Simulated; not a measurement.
## The interstitial B_i (void) in SiC (F-43m) at charge +1

Aim: the structure, spin and electronic states of B_i (void) in SiC (F-43m) with charge +1. The model is a cell of 54 host atoms with 1 B put in.

Program: an electronic-structure code. Level of theory: plane-wave PAW DFT, r2SCAN; relaxation and single points of a defect supercell at fixed charge in a uniform background. Results are calculated unless marked as measured.

### Step 1. Starting point

The cell holds 55 atoms: 27 Si, 27 C and 1 B. Cell: a = 9.242 Å, b = 9.242 Å, c = 9.242 Å, α = 60.0°, β = 60.0°, γ = 60.0°. It derives from SiC (space group F-43m). Nearest the centre at fractional (0.250, 0.250, 0.917): B55 at 0.00 Å, Si25 at 1.89 Å, Si7 at 1.89 Å, Si19 at 1.89 Å, Si29 at 1.89 Å, C20 at 2.18 Å, C8 at 2.18 Å, C2 at 2.18 Å. The cell carries charge +1.

Known beforehand: the electronic dielectric constant, 7.06, and the static one, 10.43, computed on the host (DFPT, PBEsol, on the r2SCAN cell), and a cell off the functional's own equilibrium shifts the ionic part.

The cell's shortest repeat is 9.2 Å.

The total moment is held at 2 μB.

### Step 2. Relaxing the atoms, r2SCAN

Random displacements of about 0.05 Å break the site symmetry at the start, so that the relaxation can reach a distorted minimum if there is one. Forces are taken on a 2×2×2 shifted mesh. The cell holds 1 electron fewer than the neutral one, with a uniform background that keeps it neutral on the whole. The moment is locked at 2 μB to get this spin state; other moments, where tried, are runs of their own.

File qp1_M2.relax/input.yaml:

```yaml
crystal:
  lattice:
    - [0.0, 6.53488873, 6.53488873]
    - [6.53488873, 0.0, 6.53488873]
    - [6.53488873, 6.53488873, 0.0]
  atoms:
    - { symbol: Si, position: [0.0, 0.0, 0.0] }
    - { symbol: C, position: [0.08333333, 0.08333333, 0.08333333] }
    - { symbol: Si, position: [0.0, 0.0, 0.33333333] }
    - { symbol: C, position: [0.08333333, 0.08333333, 0.41666667] }
    - { symbol: Si, position: [0.0, 0.0, 0.66666667] }
    - { symbol: C, position: [0.08333333, 0.08333333, 0.75] }
    - { symbol: Si, position: [0.0, 0.33333333, 0.0] }
    - { symbol: C, position: [0.08333333, 0.41666667, 0.08333333] }
    - { symbol: Si, position: [0.0, 0.33333333, 0.33333333] }
    - { symbol: C, position: [0.08333333, 0.41666667, 0.41666667] }
    - { symbol: Si, position: [0.0, 0.33333333, 0.66666667] }
    - { symbol: C, position: [0.08333333, 0.41666667, 0.75] }
    - { symbol: Si, position: [0.0, 0.66666667, 0.0] }
    - { symbol: C, position: [0.08333333, 0.75, 0.08333333] }
    - { symbol: Si, position: [0.0, 0.66666667, 0.33333333] }
    - { symbol: C, position: [0.08333333, 0.75, 0.41666667] }
    - { symbol: Si, position: [0.0, 0.66666667, 0.66666667] }
    - { symbol: C, position: [0.08333333, 0.75, 0.75] }
    - { symbol: Si, position: [0.33333333, 0.0, 0.0] }
    - { symbol: C, position: [0.41666667, 0.08333333, 0.08333333] }
    - { symbol: Si, position: [0.33333333, 0.0, 0.33333333] }
    - { symbol: C, position: [0.41666667, 0.08333333, 0.41666667] }
    - { symbol: Si, position: [0.33333333, 0.0, 0.66666667] }
    - { symbol: C, position: [0.41666667, 0.08333333, 0.75] }
    - { symbol: Si, position: [0.33333333, 0.33333333, 0.0] }
    - { symbol: C, position: [0.41666667, 0.41666667, 0.08333333] }
    - { symbol: Si, position: [0.33333333, 0.33333333, 0.33333333] }
    - { symbol: C, position: [0.41666667, 0.41666667, 0.41666667] }
    - { symbol: Si, position: [0.33333333, 0.33333333, 0.66666667] }
    - { symbol: C, position: [0.41666667, 0.41666667, 0.75] }
    - { symbol: Si, position: [0.33333333, 0.66666667, 0.0] }
    - { symbol: C, position: [0.41666667, 0.75, 0.08333333] }
    - { symbol: Si, position: [0.33333333, 0.66666667, 0.33333333] }
    - { symbol: C, position: [0.41666667, 0.75, 0.41666667] }
    - { symbol: Si, position: [0.33333333, 0.66666667, 0.66666667] }
    - { symbol: C, position: [0.41666667, 0.75, 0.75] }
    - { symbol: Si, position: [0.66666667, 0.0, 0.0] }
    - { symbol: C, position: [0.75, 0.08333333, 0.08333333] }
    - { symbol: Si, position: [0.66666667, 0.0, 0.33333333] }
    - { symbol: C, position: [0.75, 0.08333333, 0.41666667] }
    - { symbol: Si, position: [0.66666667, 0.0, 0.66666667] }
    - { symbol: C, position: [0.75, 0.08333333, 0.75] }
    - { symbol: Si, position: [0.66666667, 0.33333333, 0.0] }
    - { symbol: C, position: [0.75, 0.41666667, 0.08333333] }
    - { symbol: Si, position: [0.66666667, 0.33333333, 0.33333333] }
    - { symbol: C, position: [0.75, 0.41666667, 0.41666667] }
    - { symbol: Si, position: [0.66666667, 0.33333333, 0.66666667] }
    - { symbol: C, position: [0.75, 0.41666667, 0.75] }
    - { symbol: Si, position: [0.66666667, 0.66666667, 0.0] }
    - { symbol: C, position: [0.75, 0.75, 0.08333333] }
    - { symbol: Si, position: [0.66666667, 0.66666667, 0.33333333] }
    - { symbol: C, position: [0.75, 0.75, 0.41666667] }
    - { symbol: Si, position: [0.66666667, 0.66666667, 0.66666667] }
    - { symbol: C, position: [0.75, 0.75, 0.75] }
    - { symbol: B, position: [0.25, 0.25, 0.916667] }
  host:
    repeats: [3, 3, 3]
    atoms:
      - { symbol: Si, position: [0.0, 0.0, 0.0] }
      - { symbol: C, position: [0.25, 0.25, 0.25] }
total_charge: 1
basis:
  ecutwfc: 500
  xc_grid: 2
hamiltonian:
  xc: r2scan
  pseudopotentials: { kind: paw, paw: { folder: soft_1 } }
kpoints:
  mp_grid: { grid: [2, 2, 2], shift: [0.5, 0.5, 0.5] }
magnetization:
  spin_polarized: true
  initial_magnetization: 2
  spin_locking: { lock_magnetization: hard }
scf:
  occupations: { method: fixed }
  max_iter: 60
output:
  forces: true
  charged_corrections:
    epsilon: 7.06
    static_epsilon: 10.43
    defect_position: [0.25, 0.25, 0.916667]
relax:
  f_tol: 0.02
  max_steps: 80
  random_displacement: { amplitude: 0.05, seed: 3427 }
checkpoint:
  write: "../qp1_M2.relax.run"
  compress: false
  write_wavefunctions: true
  write_every: 100000
```

The run is started by

```sh
$ dft run input.yaml --threads 4 --pin off --max-ram 7536MiB --backend cpu --events-out ev --progress --plain --runs-dir out
```

Numbers of over 12 decimals in the logs are rounded to 6 here.

What it wrote:

```text
[... repeated set-up lines and file paths are left out, and long positions are rounded to six places ...]
Warning: This run holds its total moment fixed (magnetization.spin_locking.lock_magnetization: hard) and mixes its density by anderson or broyden (scf.mixing.algorithm, typed or taken by auto). [...]
Engine: dft, aarch64-unknown-linux-gnu
Pseudopotentials: kind: paw
Pseudopotential: Si, paw, valence charge 4, recommended cutoff 500 eV (meta_gga), soft_1/Si.paw
Pseudopotential: C, paw, valence charge 4, recommended cutoff 500 eV (meta_gga), soft_1/C.paw
Pseudopotential: B, paw, valence charge 3, recommended cutoff 500 eV (meta_gga), soft_1/B.paw
Functional definition: r2SCAN
  parameter k0 = 0.174
  parameter k1 = 0.065
  parameter a1 = 4.9479
  exchange = r2scan_x(k0 = k0, k1 = k1, a1 = a1)
  correlation = r2scan_c
Crystal: 55 atoms, lattice volume = 558.142 Å³
Basis set: ecut = 500 eV, 14163 PW (Γ), exchange–correlation on 144×144×144 points (8 copies of the dense FFT grid, shifted against one another)
Bands: 165, of which v1, the nominal top of the filled ones, is band 109 counted from 1 (108 counted from 0)
Symmetry: 1 space group operations
k-points: 4 of 8 (time reversal used)
Non-local potential: Si, projectors of the file, l = 0: 2, l = 1: 2, l = 2: 1
Non-local potential: C, projectors of the file, l = 0: 2, l = 1: 2, l = 2: 1
Non-local potential: B, projectors of the file, l = 0: 2, l = 1: 2, l = 2: 1
PAW form: soft (Blöchl's): semilocal exchange-correlation on the pseudo side does not see the compensation charge
PAW frozen core: Si, regenerated for the run's functional (the file was generated under x = pbe(κ = 0.804, μ = 0.219515), c = pbe(β = 0.066725))
PAW frozen core: C, regenerated for the run's functional (the file was generated under x = pbe(κ = 0.804, μ = 0.219515), c = pbe(β = 0.066725))
PAW frozen core: B, regenerated for the run's functional (the file was generated under x = pbe(κ = 0.804, μ = 0.219515), c = pbe(β = 0.066725))
PAW one-centre angular grid: Si, 302 points (default); XC on 160 Gauss nodes
PAW one-centre angular grid: C, 302 points (default); XC on 219 of its mesh's 2255 points in the sphere
PAW one-centre angular grid: B, 302 points (default); XC on 223 of its mesh's 2233 points in the sphere
Initial density: superposition of atomic densities (chi_scale 0.1, normalization cell)
Starting moments: Σ|m| = 2 μB on 55 of 55 sites
Initial wavefunctions: pseudopotential atomic-orbital guess
Functional: x = r2scan, c = r2scan; τ floored in thin density (d = 2e-4 eV/Å³)
SCF iter   1: F=—  HF=-24257.961071 eV  |F-HF|=—  |Δ(HF+E_count)|=         —  Δρ=7.27e-2 (↑7.27e-2 ↓7.23e-2)  dr2=1.44e2  dr2_τ=3.74e0  dr2_m=2.54e-1  M=2.000 μB ∫|m|=2.002 μB  β_m=1.20  ethr=3.10e-3  ⟨swp⟩=5.0  Hψ=4619  notcnv=0  defer=424
preconditioner: auto → Resta (q_TF=auto, 2.333 Å⁻¹)  ε∞=3.9  [insulator: Δε(μ)=0.102 eV  Ē_g=13.632 eV  n_scr=112 (ndim 8)  ℏωp=23.2 eV  f_vac=0.000  ε∞_Penn≈3.9]
spin=Collinear: Resta preconditioning applied to the charge; magnetization (m = ρ↑ − ρ↓) channel mixes plain (no charge-response kernel on spin).
SCF iter   2: F=—  HF=-24230.094213 eV  |F-HF|=—  |Δ(HF+E_count)|=    2.79e1  Δρ=4.23e-2 (↑4.23e-2 ↓4.23e-2)  dr2=4.82e1  dr2_τ=1.94e-1  dr2_m=8.01e-3  M=2.000 μB ∫|m|=2.140 μB  β_m=1.20  ethr=3.10e-3  ⟨swp⟩=3.0  Hψ=2330  notcnv=0  defer=426  κ⁻¹=1.0e0(r=1)
SCF iter   3: F=—  HF=-24220.814805 eV  |F-HF|=—  |Δ(HF+E_count)|=    9.28e0  Δρ=1.61e-2 (↑1.57e-2 ↓1.61e-2)  dr2=3.99e0  dr2_τ=1.87e-2  dr2_m=1.12e-2  M=2.000 μB ∫|m|=2.238 μB  β_m=1.20  ethr=3.10e-3  ⟨swp⟩=3.1  Hψ=2103  notcnv=0  defer=427  κ⁻¹=6.3e-2(r=2)
SCF iter   4: F=—  HF=-24221.299742 eV  |F-HF|=—  |Δ(HF+E_count)|=   4.85e-1  Δρ=1.05e-2 (↑1.05e-2 ↓1.05e-2)  dr2=1.39e0  dr2_τ=7.53e-3  dr2_m=2.12e-3  M=2.000 μB ∫|m|=2.180 μB  β_m=1.20  ethr=1.83e-3  ⟨swp⟩=3.1  Hψ=2054  notcnv=0  defer=430  κ⁻¹=3.8e-3(r=3)
SCF iter   5: F=—  HF=-24221.516643 eV  |F-HF|=—  |Δ(HF+E_count)|=   2.17e-1  Δρ=1.89e-3 (↑1.51e-3 ↓1.89e-3)  dr2=5.31e-2  dr2_τ=5.35e-4  dr2_m=3.20e-3  M=2.000 μB ∫|m|=2.107 μB  β_m=1.20  ethr=6.38e-4  ⟨swp⟩=3.1  Hψ=2006  notcnv=0  defer=431  κ⁻¹=2.0e-4(r=4)
SCF iter   6: F=—  HF=-24221.534371 eV  |F-HF|=—  |Δ(HF+E_count)|=   1.77e-2  Δρ=8.73e-4 (↑8.30e-4 ↓8.73e-4)  dr2=1.20e-2  dr2_τ=1.31e-4  dr2_m=3.94e-4  M=2.000 μB ∫|m|=2.127 μB  β_m=1.20  ethr=2.44e-5  ⟨swp⟩=3.1  Hψ=1899  notcnv=0  defer=432  κ⁻¹=1.5e-4(r=5)
SCF iter   7: F=—  HF=-24221.537855 eV  |F-HF|=—  |Δ(HF+E_count)|=   3.48e-3  Δρ=6.10e-4 (↑5.51e-4 ↓6.10e-4)  dr2=4.97e-3  dr2_τ=3.14e-5  dr2_m=9.98e-5  M=2.000 μB ∫|m|=2.132 μB  β_m=1.20  ethr=5.50e-6  ⟨swp⟩=2.8  Hψ=1827  notcnv=0  defer=432  κ⁻¹=2.4e-5(r=6)
SCF iter   8: F=—  HF=-24221.539632 eV  |F-HF|=—  |Δ(HF+E_count)|=   1.78e-3  Δρ=3.05e-4 (↑3.05e-4 ↓2.68e-4)  dr2=1.10e-3  dr2_τ=7.61e-6  dr2_m=3.41e-5  M=2.000 μB ∫|m|=2.136 μB  β_m=1.20  ethr=2.28e-6  ⟨swp⟩=3.0  Hψ=2175  notcnv=0  defer=432  κ⁻¹=2.3e-6(r=7)
SCF iter   9: F=—  HF=-24221.539979 eV  |F-HF|=—  |Δ(HF+E_count)|=   3.47e-4  Δρ=1.92e-4 (↑1.92e-4 ↓1.65e-4)  dr2=4.95e-4  dr2_τ=2.15e-6  dr2_m=6.18e-6  M=2.000 μB ∫|m|=2.136 μB  β_m=1.20  ethr=5.06e-7  ⟨swp⟩=2.2  Hψ=1822  notcnv=0  defer=432  κ⁻¹=1.2e-6(r=8)
SCF iter  10: F=—  HF=-24221.540028 eV  |F-HF|=—  |Δ(HF+E_count)|=   4.93e-5  Δρ=9.67e-5 (↑7.76e-5 ↓9.67e-5)  dr2=1.08e-4  dr2_τ=7.27e-7  dr2_m=5.31e-6  M=2.000 μB ∫|m|=2.136 μB  β_m=1.20  ethr=2.27e-7  ⟨swp⟩=2.1  Hψ=1814  notcnv=0  defer=432  κ⁻¹=8.2e-7(r=8)
SCF iter  11: F=—  HF=-24221.540088 eV  |F-HF|=—  |Δ(HF+E_count)|=   5.94e-5  Δρ=4.29e-5 (↑3.01e-5 ↓4.29e-5)  dr2=1.71e-5  dr2_τ=1.36e-7  dr2_m=2.88e-6  M=2.000 μB ∫|m|=2.136 μB  β_m=1.20  ethr=4.96e-8  ⟨swp⟩=2.1  Hψ=1805  notcnv=0  defer=432  κ⁻¹=4.9e-6(r=8)
SCF iter  12: F=—  HF=-24221.540111 eV  |F-HF|=—  |Δ(HF+E_count)|=   2.36e-5  Δρ=2.42e-5 (↑2.42e-5 ↓1.69e-5)  dr2=7.28e-6  dr2_τ=6.48e-8  dr2_m=1.09e-6  M=2.000 μB ∫|m|=2.136 μB  β_m=1.20  ethr=4.59e-9  ⟨swp⟩=5.0  Hψ=4190  notcnv=0  κ⁻¹=2.3e-6(r=8)
SCF iter  13: F=—  HF=-24221.540116 eV  |F-HF|=—  |Δ(HF+E_count)|=   4.71e-6  Δρ=1.06e-5 (↑1.06e-5 ↓7.49e-6)  dr2=1.54e-6  dr2_τ=7.16e-9  dr2_m=8.51e-8  M=2.000 μB ∫|m|=2.135 μB  β_m=1.20  ethr=3.34e-9  ⟨swp⟩=5.0  Hψ=3871  notcnv=0  κ⁻¹=1.6e-5(r=8)
SCF iter  14: F=-24221.540116 eV  HF=-24221.540117 eV  |F-HF|=3.42e-8  |Δ(HF+E_count)|=   4.34e-7  Δρ=4.65e-6 (↑4.65e-6 ↓4.00e-6)  dr2=3.12e-7  dr2_τ=1.56e-9  dr2_m=8.85e-9  M=2.000 μB ∫|m|=2.135 μB  ethr=7.04e-10  ⟨swp⟩=4.0  Hψ=3107  notcnv=0
SCF 1 converged in 14 iterations: F = -24221.540116 eV  dr2 = 3.12e-7
[...]
relax step  15: F+E_penalty+E_count = -24226.87135026 eV  Δ(F+E_penalty+E_count) = -3.219e-4 eV  max|allowed force component| = 2.065e-2 eV/Å  Δτ_max = 0.0027 Å  (8 SCF iters, accepted)
SCF iter   1: F=—  HF=-24226.871675 eV  |F-HF|=—  |Δ(HF+E_count)|=         —  Δρ=4.34e-5 (↑4.28e-5 ↓4.34e-5)  dr2=4.60e-5  dr2_τ=7.29e-6  dr2_m=4.36e-7  M=2.000 μB ∫|m|=2.096 μB  β_m=1.20  ethr=3.27e-7  ⟨swp⟩=4.1  Hψ=2609  notcnv=0  defer=432
SCF iter   2: F=—  HF=-24226.871453 eV  |F-HF|=—  |Δ(HF+E_count)|=   2.22e-4  Δρ=3.07e-5 (↑3.07e-5 ↓3.07e-5)  dr2=2.24e-5  dr2_τ=2.82e-8  dr2_m=1.47e-8  M=2.000 μB ∫|m|=2.096 μB  β_m=1.20  ethr=2.11e-8  ⟨swp⟩=2.5  Hψ=2070  notcnv=0  defer=398  κ⁻¹=1.0e0(r=1)
SCF iter   3: F=—  HF=-24226.871448 eV  |F-HF|=—  |Δ(HF+E_count)|=   4.96e-6  Δρ=1.42e-5 (↑1.42e-5 ↓1.42e-5)  dr2=4.06e-6  dr2_τ=9.48e-9  dr2_m=9.95e-9  M=2.000 μB ∫|m|=2.096 μB  β_m=1.20  ethr=1.03e-8  ⟨swp⟩=2.2  Hψ=1617  notcnv=0  defer=398  κ⁻¹=2.3e-1(r=2)
SCF iter   4: F=—  HF=-24226.871447 eV  |F-HF|=—  |Δ(HF+E_count)|=   5.47e-7  Δρ=4.98e-6 (↑4.98e-6 ↓4.91e-6)  dr2=4.94e-7  dr2_τ=1.69e-9  dr2_m=3.74e-9  M=2.000 μB ∫|m|=2.096 μB  β_m=1.20  ethr=1.86e-9  ⟨swp⟩=2.0  Hψ=1764  notcnv=0  defer=398  κ⁻¹=6.8e-3(r=3)
SCF iter   5: F=—  HF=-24226.871447 eV  |F-HF|=—  |Δ(HF+E_count)|=   4.77e-8  Δρ=2.20e-6 (↑2.01e-6 ↓2.20e-6)  dr2=6.61e-8  dr2_τ=4.68e-10  dr2_m=2.18e-9  M=2.000 μB ∫|m|=2.096 μB  β_m=1.20  ethr=4.59e-11  ⟨swp⟩=3.0  Hψ=4445  notcnv=0  κ⁻¹=1.6e-3(r=4)
SCF iter   6: F=—  HF=-24226.871447 eV  |F-HF|=—  |Δ(HF+E_count)|=   2.79e-8  Δρ=1.14e-6 (↑1.05e-6 ↓1.14e-6)  dr2=1.80e-8  dr2_τ=1.08e-10  dr2_m=7.00e-10  M=2.000 μB ∫|m|=2.096 μB  β_m=1.20  ethr=3.03e-11  ⟨swp⟩=3.5  Hψ=3160  notcnv=0  κ⁻¹=6.3e-4(r=5)
SCF iter   7: F=-24226.871447 eV  HF=-24226.871447 eV  |F-HF|=7.28e-10  |Δ(HF+E_count)|=   7.85e-9  Δρ=5.28e-7 (↑5.07e-7 ↓5.28e-7)  dr2=4.85e-9  dr2_τ=2.21e-11  dr2_m=3.14e-11  M=2.000 μB ∫|m|=2.096 μB  ethr=8.26e-12  ⟨swp⟩=3.6  Hψ=3105  notcnv=0
SCF 16 converged in 7 iterations: F = -24226.871447 eV  dr2 = 4.85e-9
relax step  16: F+E_penalty+E_count = -24226.87144714 eV  Δ(F+E_penalty+E_count) = -9.688e-5 eV  max|allowed force component| = 3.047e-3 eV/Å  Δτ_max = 0.0011 Å  (7 SCF iters, accepted)
NSCF: frozen V_eff on 4 k-points
the band table was solved once a step of the walk had ended and its energy, with any forces and stress, was formed, with the checks that follow a solve (7821 applications of the Hamiltonian). They found nothing against the state; [...]
iter 1 solved again at ethr=2.23e-12 eV; its pass at ethr=3.10e-3 eV (dr2=4.86e-9 eV) is discarded
SCF iter   1: F=—  HF=-24226.871447 eV  |F-HF|=—  |Δ(HF+E_count)|=         —  Δρ=5.29e-7 (↑5.07e-7 ↓5.29e-7)  dr2=4.85e-9  dr2_τ=2.21e-11  dr2_m=3.16e-11  M=2.000 μB ∫|m|=2.096 μB  β_m=1.20  ethr=2.23e-12  ⟨swp⟩=2.1  Hψ=4538  notcnv=0
SCF iter   2: F=-24226.871447 eV  HF=-24226.871447 eV  |F-HF|=6.98e-10  |Δ(HF+E_count)|=  7.28e-10  Δρ=3.86e-7 (↑3.79e-7 ↓3.86e-7)  dr2=2.55e-9  dr2_τ=1.06e-11  dr2_m=4.93e-12  M=2.000 μB ∫|m|=2.096 μB  ethr=2.22e-12  ⟨swp⟩=2.5  Hψ=2035  notcnv=0
SCF 17 converged in 2 iterations: F = -24226.871447 eV  dr2 = 2.55e-9
NSCF: frozen V_eff on 4 k-points
the band table was solved once a step of the walk had ended and its energy, with any forces and stress, was formed, with the checks that follow a solve (4907 applications of the Hamiltonian). They found nothing against the state; [...]
SCF converged after 2 iterations
Stability not checked: this state was not tested for a lower state beside it, because the mixer in use, unlike msr1, does not test its closes by its own steps (another_mixer; see scf.mixing.algorithm and scf.lower_state_search)
Magnetization: 2.0000 μB (110.0000 up, 108.0000 down)
Absolute magnetization: 2.0995 μB (∫|ρ↑−ρ↓|, with the PAW one-centre terms)
Spin contamination: 0.0089 ħ² per cell (⟨S²⟩ above its minimum at these occupations)
Per-site moments (μB) at R_I (Å): [(0.00504906, 0.774054), (0.0076767, 0.753684), (0.00477644, 0.774194), [... 52 left out ...]
Free energy (F): -24226.871447 eV
Harris-Foulkes:  -24226.871447 eV  (|F-HF|=6.98e-10)
Internal energy: -24226.871447 eV  (E = F + TS)
E sigma→0 (E₀):  -24226.871447 eV
Fermi energy:    11.753328 (↑ 11.996346, ↓ 9.372807) eV
--- Per-component energies (eV) ---
  E_band       = 712.871230
  E_kinetic    = 3655.810579
  E_local      = -2589.179657  (includes V_loc(G=0)·N_el)
  E_nonlocal   = 1191.238430
  E_hartree    = 886.319585
  E_xc         = -2762.818614
  E_vxc        = -3212.297316  (∫ρ·V_xc dr)
  E_paw        = -16816.674589  (= ΣΔE_a)
  E_vpaw       = -255.156387  (= ΣTr[D̂ρ^β])
  E_aug_tail   = 0.000396  (compensation charges beyond the density's cutoff)
  E_vtau       = 149.816089  (kinetic-family band-sum trace: ∫τ·v_τ [+ j·A + Jᵃ·Aᵃ] dr)
  E_ewald      = -7788.816546
  E_core_change = -2.751031  (= ΣΔE_core)
  E_smearing   = -0.000000  (= −TS)
  E_closure    = 0.000000  (closes the sum)
  E_deformation_potential = 18.321688  (in the stress; not in F)
  Σ components = -24226.871447   (vs F -24226.871447, Δ=0.00e0)
--- Forces (eV/Å), atoms counted from 1 ---
  atom   1  Si     0.00136378     0.00005712     0.00054103
  atom   2  C      0.00010124    -0.00021481    -0.00069945
  [... 4 atoms left out ...]
  atom   7  Si    -0.00094056     0.00045888    -0.00104941
  atom   8  C      0.00098632    -0.00081373     0.00042571
  [... 10 atoms left out ...]
  atom  19  Si    -0.00063445    -0.00179404     0.00313965
  atom  20  C      0.00180426    -0.00040174     0.00019383
  [... 3 atoms left out ...]
  atom  24  C      0.00102528     0.00106462    -0.00114428
  atom  25  Si    -0.00299080     0.00020914    -0.00143709
  [... 3 atoms left out ...]
  atom  29  Si     0.00087020     0.00145997    -0.00062820
  atom  30  C      0.00098853    -0.00117895     0.00133891
  [... 24 atoms left out ...]
  atom  55  B     -0.00082974     0.00306792     0.00173990
  max |Σ_I F_I| component: 5.02e-3 eV/Å
--- Charged-cell corrections in eV (Makov–Payne, q = +1.000 e, ε = 10.430) ---
  F (periodic)     = -24226.871447  (uncorrected; the corrections below are reported, never added to it)
  E_corr1          = +0.242156  (monopole, q²α_M/2εL)
  F Makov-Payne    = -24226.629291  (F + E_corr1; no measured alignment; for a localised charge, not one spread in a band: unchecked)
  no potential alignment in this run, which stands beside a crystal: run the host's input off dft write-host-input, and read the two finished runs by dft place-levels (neither reads a slab, a wire or a sheet, whose cell leaves a vacuum)
--- Band table (eV; the first three rows and the last of 8) ---
  k-point 0 ↑: bands = ["-7.1891", "-6.0174", "-5.3139", "-5.0165", [... 157 left out ...] "18.3062", "18.4444", "18.4686", "18.5814"]
  k-point 1 ↑: bands = ["-7.0773", "-6.0455", "-5.6840", "-5.2742", [... 157 left out ...] "18.1171", "18.1334", "18.2938", "18.3483"]
  [... further k-points left out ...]
--- Relaxed structure (16 steps of the walk, 16 accepted, 0 SCFs on fresh bases) ---
  F+E_penalty+E_count = -24226.87144714 eV   max|allowed force component| = 3.047e-3 eV/Å
  atoms:
    - { symbol: Si, position: [-0.005118, 0.000708, 0.001451] }
    - { symbol: C, position: [0.074867, 0.084435, 0.086997] }
    [... 4 atoms left out ...]
    - { symbol: Si, position: [-0.002332, 0.334416, 0.000466] }
    - { symbol: C, position: [0.075018, 0.420763, 0.086828] }
    [... 10 atoms left out ...]
    - { symbol: Si, position: [0.316403, -0.012115, 0.014811] }
    - { symbol: C, position: [0.418797, 0.090314, 0.067834] }
    [... 3 atoms left out ...]
    - { symbol: C, position: [0.418629, 0.089912, 0.755955] }
    - { symbol: Si, position: [0.316940, 0.347810, 0.013860] }
    [... 3 atoms left out ...]
    - { symbol: Si, position: [0.316409, 0.348731, 0.653948] }
    - { symbol: C, position: [0.418787, 0.401769, 0.756392] }
    [... 24 atoms left out ...]
    - { symbol: B, position: [0.408129, 0.197301, 0.863365] }
```

Wall time 16 min (4 threads of Arm Neoverse V1, shared host); peak memory 3.3 GiB; 60 min of CPU time.

(Continued in part 2 of 2.)

[Logs are printed without paths, hosts, clocks, repeated set-up lines and the standing remarks that a program may print on its own settings, such as how far it seeks lower states.]

[Hosts, paths, dates, database ids (printed as entryN), source tags and the programs' standing remarks are cut or masked in the printed files.]

[A defect's name tells the site on which it was built; relaxed atoms can leave that site.]

[For some hosts the program warned that the k-mesh of the response run may be too coarse for force constants and the static dielectric constant; such warnings are not shown here.]
